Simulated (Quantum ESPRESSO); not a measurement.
Computed results, one entry a study.

```
! title: CdS (Hawleyite): modes at Γ and the response to a field
! method: DFT LDA, scalar-relativistic, plane waves, PseudoDojo norm-conserving pseudopotentials
! program: Quantum ESPRESSO 7.5
! settings of one run: cutoff 112 Ry, 8×8×8 k-mesh, fixed occupations, response threshold 1.00e-18, field response on, q point (0, 0, 0)
! notes: The field response is not converged in its k mesh. ε∞, the Born charges and what follows from them are probably not converged in the k mesh. These are harmonic frequencies at zero temperature: anharmonic shifts and linewidths and thermal expansion are left out.
! space group after relaxation: F-43m
! volume per atom: 23.9 Å³
! gap on the k-mesh: 0.942 eV
! highest optical zone-centre mode (no LO-TO term): 243.9 cm⁻¹
! highest mode moved by the LO-TO term (probably not converged in the k mesh): 292.1 cm⁻¹
! mean high-frequency dielectric constant (probably not converged in the k mesh): 7.56
! largest Born charge in size (third of the trace) (probably not converged in the k mesh): 2.19 e
! mean static dielectric constant (probably not converged in the k mesh): 10.8
! imaginary optical modes at the zone centre (no q mesh in this session): none
CELL_PARAMETERS angstrom
-2.87982 0.00000 2.87982
0.00000 2.87982 2.87982
-2.87982 2.87982 0.00000
ATOMIC_POSITIONS crystal
Cd 0.00000 0.00000 0.00000
S 0.25000 0.25000 0.25000
```

Wall times in the study that this comes from, which may hold more runs than are used here (LDA, CdS, 2 atoms), on shared hosts:

| program | run | k-mesh | cutoff | hardware | runs | wall time |
| --- | --- | --- | --- | --- | --- | --- |
| Quantum ESPRESSO's pw.x | SCF | 6×6×6 | 112 Ry | 4 MPI ranks of Arm Neoverse V1 | 1 | 9.7 s |
| Quantum ESPRESSO's pw.x | cell relaxation | 8×8×8 | 134 Ry | 4 MPI ranks of Arm Neoverse V1 | 1 | 1.9 min |
| Quantum ESPRESSO's pw.x | SCF | 8×8×8 | 112 Ry | 4 MPI ranks of Arm Neoverse V1 | 5 | 22 to 24 s each |
| Quantum ESPRESSO's ph.x | phonons by linear response | 8×8×8 | 112 Ry | 4 MPI ranks of Arm Neoverse V1 | 5 | 11 to 12 min each |
| Quantum ESPRESSO's dynmat.x | zone-centre modes, IR and Raman | 8×8×8 | 112 Ry | 1 thread of Arm Neoverse V1 | 2 | 0.45 to 0.47 s each |

Each time is that of one step. Some steps read the files of earlier runs, which need not all be listed here.

[Host names and launcher messages were left out of these logs when they were recorded.]

[Logs are printed without paths, hosts, clocks, repeated set-up lines and the standing remarks that a program may print on its own settings, such as how far it seeks lower states.]

[Hosts, paths, dates, database ids (printed as entryN), source tags and the programs' standing remarks are cut or masked in the printed files.]
